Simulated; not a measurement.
The crystal is KMgH3 (Pm-3m).

It takes space group Pm-3m (No. 221, cubic). The conventional cell has a = 4.025 Å, b = 4.025 Å, c = 4.025 Å, α = 90.00°, β = 90.00°, γ = 90.00°. Nearest to K lie 12 H at 2.85 Å. Mg has 6 H at 2.01 Å nearest. Nearest to H lie 2 Mg at 2.01 Å and 8 H at 2.85 Å and 4 K at 2.85 Å. Farther neighbours are not listed.

```cif
data_structure
_symmetry_space_group_name_H-M 'P 1'
_symmetry_Int_Tables_number 1
_cell_length_a 4.0250
_cell_length_b 4.0250
_cell_length_c 4.0250
_cell_angle_alpha 90.000
_cell_angle_beta 90.000
_cell_angle_gamma 90.000
_cell_volume 65.21
loop_
_atom_site_label
_atom_site_type_symbol
_atom_site_fract_x
_atom_site_fract_y
_atom_site_fract_z
_atom_site_occupancy
K1 K 0.00000 0.00000 0.00000 1
Mg2 Mg 0.50000 0.50000 0.50000 1
H3 H 0.00000 0.50000 0.50000 1
H4 H 0.50000 0.00000 0.50000 1
H5 H 0.50000 0.50000 0.00000 1
```

The cell and positions come from the Crystallography Open Database and are kept as given unless a step says otherwise. PAW set soft_2, made with PBE.

Gaps computed with an electronic-structure code without a self-energy: LDA 2.06 eV, r2SCAN 3.11 eV and HSE06 3.47 eV. The mean ε∞ by LDA perturbation theory is 3.79.

**Question.** Estimate the G0W0@LDA gap with 4×4×4 mesh, 418 empty bands, screening to 200 eV, default PAW files.

About 4.38 eV: on its mesh the run moves the gap from 2.06 eV by +2.32 eV. Among the scalar-relativistic levels given, HSE06 is nearest (−0.91 eV). One-shot corrections scale roughly with one over ε∞, here 0.26. Bands and cutoff are finite, so the gap is not at the basis limit. The miss can reach some tenths of an eV and take either sign; the mesh is an error of its own. The 4×4×4 mesh is coarse for this cell (its supercell is 16 Å along the shortest edge). The RPA ε∞ on it, from the LDA start, is 3.57; such meshes misread the long-range screening, most where the gap is narrow. This is the ideal cubic cell; many perovskites, halides above all, are cubic only on average, and local tilts or off-centring can widen the gap.

Measured cost of this study's runs, whether or not they are used above (KMgH3, 5 atoms), all on 1 × NVIDIA H100 80GB HBM3 (shared by up to 6 runs) with 3 threads of AMD EPYC 7R13 (Zen 3), shared host:

| run | level | k-mesh | cutoff | empty bands | screening cutoff | frequencies | wall time |
| --- | --- | --- | --- | --- | --- | --- | --- |
| SCF and bands | LDA | 6×6×6 | 420 eV | – | – | – | 7.5 s |
| G0W0 | LDA | 4×4×4 | 420 eV | 418 | 200 eV | contour deformation | 14 s |
| SCF and bands | HSE06 | 4×4×4 | 420 eV | – | – | – | 12 s |
| SCF and bands | r2SCAN | 6×6×6 | 500 eV | – | – | – | 6.5 s |
| dielectric response | LDA | 6×6×6 | 420 eV | – | – | – | 16 s |

[Paths, hosts, dates, memory and timing lines, banners, echoed tables and standing remarks are left out of the program output.]

[Logs are printed without paths, hosts, clocks, repeated set-up lines and the standing remarks that a program may print on its own settings, such as how far it seeks lower states.]

[Runs of the session that timed out or met a known fault of the program may be left out.]

[Cells called generated may have been cut or substituted from an entry of the Crystallography Open Database or the Materials Project.]

[Hosts, paths, dates, database ids (printed as entryN), source tags and the programs' standing remarks are cut or masked in the printed files.]
